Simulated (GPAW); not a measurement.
# Energy-loss spectra of SnO (Romarchite) at finite momentum

What would EELS show for SnO (Romarchite) at finite q?

Calculated with GPAW 26.7.0; DFT, LDA, plane-wave PAW (GPAW data sets), scalar-relativistic, RPA, finite momentum transfer.

This is a report of a sequence of runs, with most program output left out.

## (1) The structure

Symmetry: P4/nmm, No. 129, tetragonal system. The conventional cell has a = 3.799 Å, b = 3.799 Å, c = 4.841 Å, α = 90.00°, β = 90.00°, γ = 90.00°. Sn has 4 O at 2.22 Å nearest. O has 4 Sn at 2.22 Å nearest. Farther neighbours and most contacts between anions are not listed.

Coordinates:

```cif
data_structure
_symmetry_space_group_name_H-M 'P4/nmm:1'
_symmetry_Int_Tables_number 129
_cell_length_a 3.7986
_cell_length_b 3.7986
_cell_length_c 4.8408
_cell_angle_alpha 90.000
_cell_angle_beta 90.000
_cell_angle_gamma 90.000
_cell_volume 69.85
loop_
_atom_site_label
_atom_site_type_symbol
_atom_site_symmetry_multiplicity
_atom_site_Wyckoff_symbol
_atom_site_fract_x
_atom_site_fract_y
_atom_site_fract_z
_atom_site_occupancy
Sn1 Sn 2 c 0.00000 0.50000 0.76310 1
O1 O 2 a 0.50000 0.50000 0.00000 1
```

## (2) Ground state

First the ground state: is it a metal or has it a gap?

This step: DFT, LDA, plane-wave PAW (GPAW data sets), scalar-relativistic, ground state (GPAW 26.7.0).

Contents of gs.py:

```python
from ase import Atoms
from ase.dft.bandgap import bandgap
from gpaw import GPAW, PW, FermiDirac

atoms = Atoms(['Sn', 'Sn', 'O', 'O'],
              cell=[[3.798600000000, 0.000000000000, 0.000000000000],
                    [0.000000000000, 3.798600000000, 0.000000000000],
                    [0.000000000000, 0.000000000000, 4.840800000000]],
              scaled_positions=[[0.000000000000, 0.500000000000, 0.763100000000],
                                [0.500000000000, 0.000000000000, 0.236900000000],
                                [0.500000000000, 0.500000000000, 0.000000000000],
                                [0.000000000000, 0.000000000000, 0.000000000000]],
              pbc=[True, True, True])
atoms.calc = GPAW(mode=PW(400), xc='LDA', kpts={'size': (6, 6, 5), 'gamma': True},
                  occupations=FermiDirac(0.05), maxiter=150, txt='gs.txt')
print('energy (eV)', atoms.get_potential_energy())
print('Fermi level (eV)', atoms.calc.get_fermi_level())
print('valence electrons', atoms.calc.get_number_of_electrons())
print('gap (eV)', bandgap(atoms.calc, output=None)[0])
print('direct gap (eV)', bandgap(atoms.calc, direct=True, output=None)[0])
atoms.calc.write('gs.gpw')
```

The run is started by

```console
$ OMP_NUM_THREADS=1 python gs.py
```

Wall time 15 s (1 thread of Arm Neoverse V2, shared host); peak memory 0.15 GiB.

Read-outs, printed or worked out from the files:

* energy: -22.68 eV
* Fermi energy: 6.533 eV
* electrons: 40

The gap, 0.10 eV, is so small that the occupations stay smeared.

## (3) Bands for the response

At the fixed density, many empty bands are solved on the mesh of the response, since the spectrum sums over them.

This step: DFT, LDA, plane-wave PAW (GPAW data sets), scalar-relativistic, bands at fixed density (GPAW 26.7.0).

Contents of nscf.py:

```python
from ase.dft.bandgap import bandgap
from gpaw import GPAW, FermiDirac

calc = GPAW('gs.gpw').fixed_density(kpts={'size': (10, 10, 8), 'gamma': True}, nbands=60, convergence={'bands': 54},
                                    occupations=FermiDirac(0.05), txt='nscf.txt')
print('gap (eV)', bandgap(calc, output=None)[0])
print('direct gap (eV)', bandgap(calc, direct=True, output=None)[0])
print('top band over the Fermi level (eV)', min(calc.get_eigenvalues(kpt=k)[53] for k in range(len(calc.get_ibz_k_points()))) - calc.get_fermi_level())
calc.write('full.gpw', mode='all')
```

The run is started by

```console
$ OMP_NUM_THREADS=1 python nscf.py
```

Run time: 2.8 min. Hardware: 1 thread; peak memory 0.3 GiB.

## (4) Loss at finite momentum

At finite momentum transfer the loss function −Im 1/ε shows plasmons and single-particle transitions.

This step: DFT, LDA, plane-wave PAW (GPAW data sets), scalar-relativistic, RPA, finite momentum transfer (GPAW 26.7.0).

Contents of eels.py:

```python
import numpy as np
from gpaw.response.df import DielectricFunction

df = DielectricFunction('full.gpw', frequencies={'type': 'nonlinear', 'domega0': 0.03, 'omega2': 8},
                        ecut=30,
                        eta=0.15,
                        nbands=54,
                        txt='df.txt')
for i, q_c in enumerate([[0.1000000000, 0.0000000000, 0.0000000000], [0.2000000000, 0.0000000000, 0.0000000000], [0.5000000000, 0.0000000000, 0.0000000000]]):
    df.get_eels_spectrum(xc='RPA', q_c=np.array(q_c), filename=f'eels_{i}.csv')
```

The run is started by

```console
$ OMP_NUM_THREADS=1 python eels.py
```

Wall time 74 s (1 thread); peak memory 0.25 GiB.

This step gave:

```
centre of weight of the strongest loss peak in the window : 19.92 eV
```

The loss function −Im 1/ε(q,E) has structure finer than the step of the table below, so its rows give means over 1 eV, whole bins alone (the curve runs from 0 to 25.8 eV). Peaks (eV: height): q = 0.17 Å⁻¹ 13.0: 1.17, 17.2: 1.30, 20.2: 1.32; q = 0.33 Å⁻¹ 13.1: 1.06, 17.5: 1.22, 20.3: 1.31; q = 0.83 Å⁻¹ 13.0: 0.870, 14.6: 0.753, 21.2: 0.929, 25.1: 0.905.

The momentum lies along (1.00, 0.00, 0.00); shown as far as the bands summed reach, 26 eV; sum at mesh points, not converged in k. Table of loss function −Im 1/ε(q,E) by energy loss; means over each step:

```tsv
energy loss (eV)	q = 0.17 Å⁻¹	q = 0.33 Å⁻¹	q = 0.83 Å⁻¹
1	0.00659	0.00615	0.00260
2	0.0147	0.0169	0.0190
3	0.0556	0.0549	0.0699
4	0.0901	0.0810	0.0861
5	0.133	0.129	0.0943
6	0.234	0.217	0.126
7	0.270	0.222	0.175
8	0.275	0.262	0.197
9	0.343	0.319	0.233
10	0.405	0.408	0.332
11	0.482	0.536	0.478
12	0.715	0.722	0.685
13	1.06	1.03	0.799
14	0.876	0.838	0.686
15	0.662	0.741	0.723
16	0.744	0.755	0.685
17	1.15	1.06	0.703
18	1.14	1.10	0.748
19	1.23	1.14	0.862
20	1.29	1.27	0.888
21	1.24	1.24	0.886
22	1.08	1.07	0.888
23	0.834	0.835	0.741
24	0.838	0.843	0.795
25	0.741	0.780	0.872
```

## (5) Summary of results

```yaml
centre_of_weight_of_the_strongest_loss_peak_in_the_window: 19.9 eV
```

**Reading.** At q = 0.17 Å⁻¹ the loss function has distinct maxima near 13.0 eV, 17.2 eV, 19.0 eV and 20.1 eV. Heights and fine structure depend on the k-mesh and the broadening typed. The window ends at 26 eV, and stronger loss can lie above it. 

[Machine, clock and banner lines and Python warnings are left out of the logs.]

[Logs are printed without paths, hosts, clocks, repeated set-up lines and the standing remarks that a program may print on its own settings, such as how far it seeks lower states.]

[Hosts, paths, dates, database ids (printed as entryN), source tags and the programs' standing remarks are cut or masked in the printed files.]
